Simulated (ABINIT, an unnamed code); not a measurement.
# CsH (Pm-3m): G0W0 with ABINIT, start to end, part 2 of 3

Aim: the G0W0 gap of CsH (Pm-3m) on LDA, step by step.

ABINIT 10.8.3.22 (patched build); LDA and many-body steps on it, plane waves. Known limits of the many-body steps: not at the basis limit; no spin-orbit coupling; coarse k mesh.

So far. Step 2 (Ground state): The gap is indirect, with the least direct gap 0.19 eV higher.

### 3. Bands along the symmetry lines

Level of this step: DFT, LDA, plane waves, norm-conserving pseudopotentials (ABINIT).

The cheap functional maps the bands first; the places of the edges decide which points the dearer methods must see.

File run.abi:

```
acell 3*1.0 Angstrom
rprim 
  3.818408540000 0.000000000000 0.000000000000
  0.000000000000 3.818408540000 0.000000000000
  0.000000000000 0.000000000000 3.818408540000
ntypat 2
znucl 55 1
natom 2
typat 1 2
xred 
  0.000000000000 0.000000000000 0.000000000000
  0.500000000000 0.500000000000 0.500000000000
pp_dirpath "pseudos"
pseudos "Cs.upf, H.upf"
ecut 31
iscf -2
irdden 1
kptopt 0
nkpt 50
kpt 
  0.00000000 0.00000000 0.00000000
  0.00000000 0.06250000 0.00000000
  0.00000000 0.12500000 0.00000000
  0.00000000 0.18750000 0.00000000
  0.00000000 0.25000000 0.00000000
  0.00000000 0.31250000 0.00000000
  0.00000000 0.37500000 0.00000000
  0.00000000 0.43750000 0.00000000
  0.00000000 0.50000000 0.00000000
  0.06250000 0.50000000 0.00000000
  0.12500000 0.50000000 0.00000000
  0.18750000 0.50000000 0.00000000
  0.25000000 0.50000000 0.00000000
  0.31250000 0.50000000 0.00000000
  0.37500000 0.50000000 0.00000000
  0.43750000 0.50000000 0.00000000
  0.50000000 0.50000000 0.00000000
  0.43750000 0.43750000 0.00000000
  0.37500000 0.37500000 0.00000000
  0.31250000 0.31250000 0.00000000
  0.25000000 0.25000000 0.00000000
  0.18750000 0.18750000 0.00000000
  0.12500000 0.12500000 0.00000000
  0.06250000 0.06250000 0.00000000
  0.00000000 0.00000000 0.00000000
  0.06250000 0.06250000 0.06250000
  0.12500000 0.12500000 0.12500000
  0.18750000 0.18750000 0.18750000
  0.25000000 0.25000000 0.25000000
  0.31250000 0.31250000 0.31250000
  0.37500000 0.37500000 0.37500000
  0.43750000 0.43750000 0.43750000
  0.50000000 0.50000000 0.50000000
  0.43750000 0.50000000 0.43750000
  0.37500000 0.50000000 0.37500000
  0.31250000 0.50000000 0.31250000
  0.25000000 0.50000000 0.25000000
  0.18750000 0.50000000 0.18750000
  0.12500000 0.50000000 0.12500000
  0.06250000 0.50000000 0.06250000
  0.00000000 0.50000000 0.00000000
  0.50000000 0.50000000 0.50000000
  0.50000000 0.50000000 0.43750000
  0.50000000 0.50000000 0.37500000
  0.50000000 0.50000000 0.31250000
  0.50000000 0.50000000 0.25000000
  0.50000000 0.50000000 0.18750000
  0.50000000 0.50000000 0.12500000
  0.50000000 0.50000000 0.06250000
  0.50000000 0.50000000 0.00000000
istwfk *1
nband 12
nbdbuf 2
tolwfr 1e-08
nstep 40
prtwf 0
prtvol 0
indata_prefix "in"
outdata_prefix "out"
tmpdata_prefix "tmp"
```

The run is started by

```sh
$ abinit run.abi > log
```

Numbers of over 12 decimals in the logs are rounded to 6 here.

Log:

```text
.Version 10.8.3.22 of ABINIT. v10.8.2 released Aug 2026.

 Symmetries : space group Pm -3 m (#221); Bravais cP (primitive cubic)
[... echo of the input left out ...]
== DATASET  1 ==================================================================
-   mpi_nproc: 1, omp_nthreads: -1 (-1 if OMP is not activated)

--- !DatasetInfo
iteration_state: {dtset: 1, }
dimensions: {natom: 2, nkpt: 50, mband: 12, nsppol: 1, nspinor: 1, nspden: 1, mpw: 3136, }
cutoff_energies: {ecut:  31.0, pawecutdg:  -1.0, }
electrons: {nelect:   1.00000000E+01, charge:   0.00000000E+00, occopt:   1.00000000E+00, tsmear:   1.00000000E-02, }

 Real(R)+Recip(G) space primitive vectors, cartesian coordinates (Bohr,Bohr^-1):
 R(1)=  7.2157464  0.0000000  0.0000000  G(1)=  0.1385858  0.0000000  0.0000000
 R(2)=  0.0000000  7.2157464  0.0000000  G(2)=  0.0000000  0.1385858  0.0000000
 R(3)=  0.0000000  0.0000000  7.2157464  G(3)=  0.0000000  0.0000000  0.1385858
 Unit cell volume ucvol=  3.7570224E+02 bohr^3
 Angles (23,13,12)=  9.00000000E+01  9.00000000E+01  9.00000000E+01 degrees

 getcut: wavevector=  0.0000  0.0000  0.0000  ngfft=  40  40  40
         ecut(hartree)=     31.000   => boxcut(ratio)=   2.21173

 getcut : COMMENT -
  Note that boxcut > 2.2 ; recall that boxcut=Gcut(box)/Gcut(sphere) = 2
  is sufficient for exact treatment of convolution.
  Such a large boxcut is a waste : you could raise ecut
  e.g. ecut=   37.911173 Hartrees makes boxcut=2

--- Pseudopotential description ------------------------------------------------
- Cs Generated using ONCVPSP code by D. R. Hamann
- 55.00000   9.00000  201201                  znucl, zion, pspdat
12 -1012 3 -1 2328                            pspcod,pspxc,lmax,lloc,mmax
     nproj     2     2     2     2
  pspatm : epsatm=   21.68725381
         --- l  ekb(1:nproj) -->
             0    6.247599    0.778427
             1    6.343167    0.797067
             2    3.778962    0.917083
[...]
pspatm: atomic psp has been read  and splines computed

- H Generated using ONCVPSP code by D. R. Hamann
-  1.00000   1.00000  180309                  znucl, zion, pspdat
12 -1012 1 -1 1180                            pspcod,pspxc,lmax,lloc,mmax
     nproj     2     1     0     0
  pspatm : epsatm=    0.35439867
         --- l  ekb(1:nproj) -->
[...]
1   -0.275071
 pspatm: atomic psp has been read  and splines computed

--------------------------------------------------------------------------------

================================================================================
 prteigrs : about to open file out_EIG
 Non-SCF case, kpt    1 (  0.00000  0.00000  0.00000), residuals and eigenvalues=
  9.80E-09  3.28E-09  6.89E-09  8.83E-09  4.22E-09  3.38E-09  3.81E-09  8.53E-09
  7.31E-09  9.56E-09  6.69E-08  9.97E-09
 -7.0814E-01 -1.9339E-01 -1.9339E-01 -1.9339E-01  1.9791E-02  2.1163E-01
[...]
6.85E-09  8.82E-09  3.79E-08  4.27E-06
 -7.0793E-01 -1.9614E-01 -1.9317E-01 -1.9317E-01  2.2240E-02  2.1250E-01
[...]
Non-SCF case, kpt    3 (  0.00000  0.12500  0.00000), residuals and eigenvalues=
  8.75E-09  6.31E-09  4.58E-09  7.13E-09  4.49E-09  8.61E-09  5.09E-09  9.90E-09
  3.68E-09  9.25E-09  1.42E-07  1.64E-05
[...]
Non-SCF case, kpt   49 (  0.50000  0.50000  0.06250), residuals and eigenvalues=
[...]
Non-SCF case, kpt   50 (  0.50000  0.50000  0.00000), residuals and eigenvalues=
[...]
-6.9686E-01 -2.3885E-01 -2.3885E-01 -1.8214E-01  4.9415E-02  2.4951E-01
  3.2670E-01  3.3368E-01  3.3368E-01  3.4973E-01  3.4973E-01  4.7938E-01

--- !ResultsGS
iteration_state: {dtset: 1, }
comment   : Summary of ground state results
lattice_vectors:
- [  7.2157464,   0.0000000,   0.0000000, ]
- [  0.0000000,   7.2157464,   0.0000000, ]
- [  0.0000000,   0.0000000,   7.2157464, ]
lattice_lengths: [   7.21575,    7.21575,    7.21575, ]
lattice_angles: [ 90.000,  90.000,  90.000, ] # degrees, (23, 13, 12)
lattice_volume:   3.7570224E+02
convergence: {deltae:  0.000E+00, res2:  0.000E+00, residm:  9.990E-09, diffor:  0.000E+00, }
etotal    :  -2.40274900E+01
entropy   :   0.00000000E+00
fermie    :   9.74770386E-02
cartesian_stress_tensor: null
pressure_GPa: null
xred      :
- [  0.0000E+00,   0.0000E+00,   0.0000E+00, Cs]
- [  5.0000E-01,   5.0000E-01,   5.0000E-01,  H]
cartesian_forces: null
force_length_stats: {min: null, max: null, mean: null, }

 Integrated electronic density in atomic spheres:
 ------------------------------------------------
 Atom  Sphere_radius  Integrated_density
[...]
================================================================================

 ----iterations are completed or convergence reached----

 Mean square residual over all n,k,spin=   67.299E-10; max=  99.896E-10
 reduced coordinates (array xred) for    2 atoms
       0.000000000000      0.000000000000      0.000000000000
       0.500000000000      0.500000000000      0.500000000000

 cartesian coordinates (angstrom) at end:
[...]
length scales=  1.889726125908  1.889726125908  1.889726125908 bohr
              =  1.000000000000  1.000000000000  1.000000000000 angstroms
 prteigrs : about to open file out_EIG
 Eigenvalues (hartree) for nkpt=  50  k points:
 kpt#   1, nband= 12, wtk=  1.00000, kpt=  0.0000  0.0000  0.0000 (reduced coord)
[...]
kpt#   2, nband= 12, wtk=  1.00000, kpt=  0.0000  0.0625  0.0000 (reduced coord)
[...]
kpt#   3, nband= 12, wtk=  1.00000, kpt=  0.0000  0.1250  0.0000 (reduced coord)
[...]
kpt#  49, nband= 12, wtk=  1.00000, kpt=  0.5000  0.5000  0.0625 (reduced coord)
  -0.69666   -0.23854   -0.23854   -0.18429    0.05059    0.25532    0.30885    0.30885
   0.31939    0.37589    0.37589    0.48654
 kpt#  50, nband= 12, wtk=  1.00000, kpt=  0.5000  0.5000  0.0000 (reduced coord)
  -0.69686   -0.23885   -0.23885   -0.18214    0.04942    0.24951    0.32670    0.33368
   0.33368    0.34973    0.34973    0.47938

== END DATASET(S) ==============================================================
================================================================================

 -outvars: echo values of variables after computation  --------
            nband          12
             nkpt          50
          spgroup         221
 [... the other variables as echoed above ...]

 Calculation completed.
```

This step gave:

- gap: 2.297 eV
- k of the valence top: 0.5, 0.5, 0.5
- k of the conduction bottom: 0, 0.5, 0
- least direct gap: 2.488 eV

The gap is 2.297 eV, as in the run before at this level.

The electronic bands at the labelled points (eV, zero at the top of the highest filled band; v1 is the highest filled band, c1 the lowest empty one):

| point | v4 | v3 | v2 | v1 | c1 | c2 | c3 | c4 |
| --- | --- | --- | --- | --- | --- | --- | --- | --- |
| Γ | -7.92 | -7.92 | -7.92 | -2.11 | 3.11 | 3.11 | 6.97 | 9.38 |
| halfway | -8.78 | -7.84 | -7.84 | -1.28 | 3.45 | 3.53 | 6.60 | 6.95 |
| X | -9.47 | -7.75 | -7.75 | -0.26 | 2.30 | 3.91 | 5.92 | 5.92 |
| halfway | -9.32 | -8.51 | -7.68 | -0.77 | 3.29 | 5.31 | 5.33 | 6.31 |
| M | -9.15 | -9.15 | -7.61 | -1.31 | 4.14 | 6.24 | 6.43 | 6.43 |
| halfway | -8.71 | -8.59 | -7.76 | -0.93 | 3.35 | 5.05 | 5.57 | 7.02 |
| Γ | -7.92 | -7.92 | -7.92 | -2.11 | 3.11 | 3.11 | 6.97 | 9.38 |
| halfway | -8.62 | -8.49 | -8.49 | -0.77 | 4.46 | 4.46 | 5.72 | 6.19 |
| R | -8.92 | -8.92 | -8.92 | 0.00 | 2.49 | 2.49 | 2.49 | 10.75 |
| halfway | -9.18 | -8.44 | -8.39 | -0.73 | 3.61 | 4.13 | 6.10 | 6.19 |
| X | -9.47 | -7.75 | -7.75 | -0.26 | 2.30 | 3.91 | 5.92 | 5.92 |
| jump to R | -8.92 | -8.92 | -8.92 | 0.00 | 2.49 | 2.49 | 2.49 | 10.75 |
| halfway | -9.04 | -9.04 | -8.31 | -0.82 | 3.64 | 3.64 | 4.23 | 6.42 |
| M | -9.15 | -9.15 | -7.61 | -1.31 | 4.14 | 6.24 | 6.43 | 6.43 |

The electronic bands as a text plot (rows in eV, shown from -8.0 to 6.2 only):

```
    5.9 |     ++++++ ++ ++++   +     +  +++         +   ++      +
    5.3 |         +++       +++       ++             +  +     ++
    4.7 |          +                    ++        ++  ++      ++
    4.1 |      ++++  +++++    +       ++   ++       ++  ++   ++ +
    3.5 | +++++     +     ++++++++ +++    +      +++++      ++
    2.9 |++  ++   ++            +++        +++  ++++  ++   ++
    2.3 |      +++                           ++++       +++
    1.8 |
    1.2 |
    0.6 |
    0.0 |       **                           ****        ***
   -0.6 |     **  ***      *            *****    ********   **
   -1.2 |   **       ****** ***      ***                      ***
   -1.8 |***                   *** **
   -2.4 |                         *
   -3.0 |
   -3.6 |
   -4.2 |
   -4.7 |
   -5.3 |
   -5.9 |
   -6.5 |
   -7.1 |
   -7.7 |****************************                 ****     **
         Γ      X      M          Γ            R        X|R     M
```

### 4. Empty states on the mesh, 4×4×4 mesh, 103 bands

The sums over transitions need many empty states on a uniform mesh; this step solves for them.

File run.abi:

```
acell 3*1.0 Angstrom
rprim 
  3.818408540000 0.000000000000 0.000000000000
  0.000000000000 3.818408540000 0.000000000000
  0.000000000000 0.000000000000 3.818408540000
ntypat 2
znucl 55 1
natom 2
typat 1 2
xred 
  0.000000000000 0.000000000000 0.000000000000
  0.500000000000 0.500000000000 0.500000000000
pp_dirpath "pseudos"
pseudos "Cs.upf, H.upf"
ecut 31
ngkpt 4 4 4
nshiftk 1
shiftk 0 0 0
kptopt 1
chksymbreak 0
iscf -2
irdden 1
istwfk *1
nband 103
nbdbuf 8
tolwfr 1e-09
nstep 60
prtvol 0
indata_prefix "in"
outdata_prefix "out"
tmpdata_prefix "tmp"
```

The run is started by

```sh
$ abinit run.abi > log
```

Log:

```text
.Version 10.8.3.22 of ABINIT. v10.8.2 released Aug 2026.

 Symmetries : space group Pm -3 m (#221); Bravais cP (primitive cubic)
[... echo of the input left out ...]
== DATASET  1 ==================================================================
-   mpi_nproc: 1, omp_nthreads: -1 (-1 if OMP is not activated)

--- !DatasetInfo
iteration_state: {dtset: 1, }
dimensions: {natom: 2, nkpt: 10, mband: 103, nsppol: 1, nspinor: 1, nspden: 1, mpw: 3136, }
cutoff_energies: {ecut:  31.0, pawecutdg:  -1.0, }
electrons: {nelect:   1.00000000E+01, charge:   0.00000000E+00, occopt:   1.00000000E+00, tsmear:   1.00000000E-02, }

 Real(R)+Recip(G) space primitive vectors, cartesian coordinates (Bohr,Bohr^-1):
 R(1)=  7.2157464  0.0000000  0.0000000  G(1)=  0.1385858  0.0000000  0.0000000
 R(2)=  0.0000000  7.2157464  0.0000000  G(2)=  0.0000000  0.1385858  0.0000000
 R(3)=  0.0000000  0.0000000  7.2157464  G(3)=  0.0000000  0.0000000  0.1385858
 Unit cell volume ucvol=  3.7570224E+02 bohr^3
 Angles (23,13,12)=  9.00000000E+01  9.00000000E+01  9.00000000E+01 degrees

 getcut: wavevector=  0.0000  0.0000  0.0000  ngfft=  40  40  40
         ecut(hartree)=     31.000   => boxcut(ratio)=   2.21173

 getcut : COMMENT -
  Note that boxcut > 2.2 ; recall that boxcut=Gcut(box)/Gcut(sphere) = 2
  is sufficient for exact treatment of convolution.
  Such a large boxcut is a waste : you could raise ecut
  e.g. ecut=   37.911173 Hartrees makes boxcut=2

--- Pseudopotential description ------------------------------------------------
- Cs Generated using ONCVPSP code by D. R. Hamann
- 55.00000   9.00000  201201                  znucl, zion, pspdat
12 -1012 3 -1 2328                            pspcod,pspxc,lmax,lloc,mmax
     nproj     2     2     2     2
  pspatm : epsatm=   21.68725381
         --- l  ekb(1:nproj) -->
             0    6.247599    0.778427
             1    6.343167    0.797067
             2    3.778962    0.917083
[...]
pspatm: atomic psp has been read  and splines computed

- H Generated using ONCVPSP code by D. R. Hamann
-  1.00000   1.00000  180309                  znucl, zion, pspdat
12 -1012 1 -1 1180                            pspcod,pspxc,lmax,lloc,mmax
     nproj     2     1     0     0
  pspatm : epsatm=    0.35439867
         --- l  ekb(1:nproj) -->
[...]
1   -0.275071
 pspatm: atomic psp has been read  and splines computed

--------------------------------------------------------------------------------

================================================================================
 prteigrs : about to open file out_EIG
 Non-SCF case, kpt    1 (  0.00000  0.00000  0.00000), residuals and eigenvalues=
  1.54E-10  4.60E-11  6.65E-11  1.49E-10  6.68E-11  6.02E-11  6.77E-10  7.30E-11
  6.55E-11  3.06E-10  6.49E-10  6.31E-11  5.96E-11  6.50E-10  7.25E-11  6.36E-10
  8.55E-10  6.40E-10  4.74E-10  9.76E-10  8.16E-11  5.31E-10  5.97E-10  5.43E-11
[...]
1.74E-09  2.12E-09  5.63E-09  9.27E-09  6.33E-08  1.31E-06  3.48E-06
 -7.0814E-01 -1.9339E-01 -1.9339E-01 -1.9339E-01  1.9791E-02  2.1163E-01
  2.1163E-01  3.5371E-01  4.4219E-01  4.4219E-01  4.4219E-01  4.5080E-01
  4.5080E-01  4.5080E-01  5.3651E-01  5.3651E-01  5.3651E-01  6.2005E-01
[...]
2.7775E+00  2.7775E+00  2.7775E+00  2.8333E+00  2.8504E+00  2.8504E+00
  2.8504E+00  2.8534E+00  2.8534E+00  2.8534E+00  2.8995E+00  3.0428E+00
  3.0429E+00
 prteigrs : prtvol=0 or 1, do not print more k-points.

--- !ResultsGS
iteration_state: {dtset: 1, }
comment   : Summary of ground state results
lattice_vectors:
- [  7.2157464,   0.0000000,   0.0000000, ]
- [  0.0000000,   7.2157464,   0.0000000, ]
- [  0.0000000,   0.0000000,   7.2157464, ]
lattice_lengths: [   7.21575,    7.21575,    7.21575, ]
lattice_angles: [ 90.000,  90.000,  90.000, ] # degrees, (23, 13, 12)
lattice_volume:   3.7570224E+02
convergence: {deltae:  0.000E+00, res2:  0.000E+00, residm:  9.957E-10, diffor:  0.000E+00, }
etotal    :  -2.40274900E+01
entropy   :   0.00000000E+00
fermie    :   9.74770386E-02
cartesian_stress_tensor: null
pressure_GPa: null
xred      :
- [  0.0000E+00,   0.0000E+00,   0.0000E+00, Cs]
- [  5.0000E-01,   5.0000E-01,   5.0000E-01,  H]
cartesian_forces: null
force_length_stats: {min: null, max: null, mean: null, }

 Integrated electronic density in atomic spheres:
 ------------------------------------------------
 Atom  Sphere_radius  Integrated_density
[...]
================================================================================

 ----iterations are completed or convergence reached----

 Mean square residual over all n,k,spin=   36.031E-11; max=  99.568E-11
 reduced coordinates (array xred) for    2 atoms
       0.000000000000      0.000000000000      0.000000000000
       0.500000000000      0.500000000000      0.500000000000

 cartesian coordinates (angstrom) at end:
    1      0.000000     0.000000     0.000000
    2      1.909204     1.909204     1.909204
 length scales=  1.889726125908  1.889726125908  1.889726125908 bohr
              =  1.000000000000  1.000000000000  1.000000000000 angstroms
 prteigrs : about to open file out_EIG
 Eigenvalues (hartree) for nkpt=  10  k points:
 kpt#   1, nband=103, wtk=  0.01563, kpt=  0.0000  0.0000  0.0000 (reduced coord)
[...]
2.15821    2.15821    2.17911    2.17911    2.17911    2.19647    2.19647    2.19647
   2.70776    2.70776    2.77754    2.77754    2.77754    2.83326    2.85043    2.85043
   2.85043    2.85340    2.85340    2.85340    2.89946    3.04283    3.04295
 prteigrs : prtvol=0 or 1, do not print more k-points.

== END DATASET(S) ==============================================================
================================================================================

 -outvars: echo values of variables after computation  --------
            nband         103
             nkpt          10
          spgroup         221
 [... the other variables as echoed above ...]

 Calculation completed.
```

Numbers from this step:

```
gap                                                           : 2.297 eV
k of the valence top                                          : 0.5, 0.5, 0.5
k of the conduction bottom                                    : 0.5, 0, 0
least direct gap                                              : 2.488 eV
k points computed                                             : 10
lowest point of the top converged band, above the valence top : 66.6088 eV
```

On this mesh the gap is 2.297 eV.

(Continued in part 3 of 3.)

[Paths, hosts, dates, memory and timing lines, banners, echoed tables and standing remarks are left out of the program output.]

[Logs are printed without paths, hosts, clocks, repeated set-up lines and the standing remarks that a program may print on its own settings, such as how far it seeks lower states.]

[Runs of the session that timed out or met a known fault of the program may be left out.]

[Hosts, paths, dates, database ids (printed as entryN), source tags and the programs' standing remarks are cut or masked in the printed files.]

[G0W0 gaps are taken among the corrected bands and points alone; a level outside them can change the order at an edge.]

[Where the unnamed code stands beside ABINIT at settings called matched, ABINIT's density can come from a denser mesh and the files from another edition; pairs whose starting gaps differed by over 0.03 eV were left out, so agreement reads better than it is.]
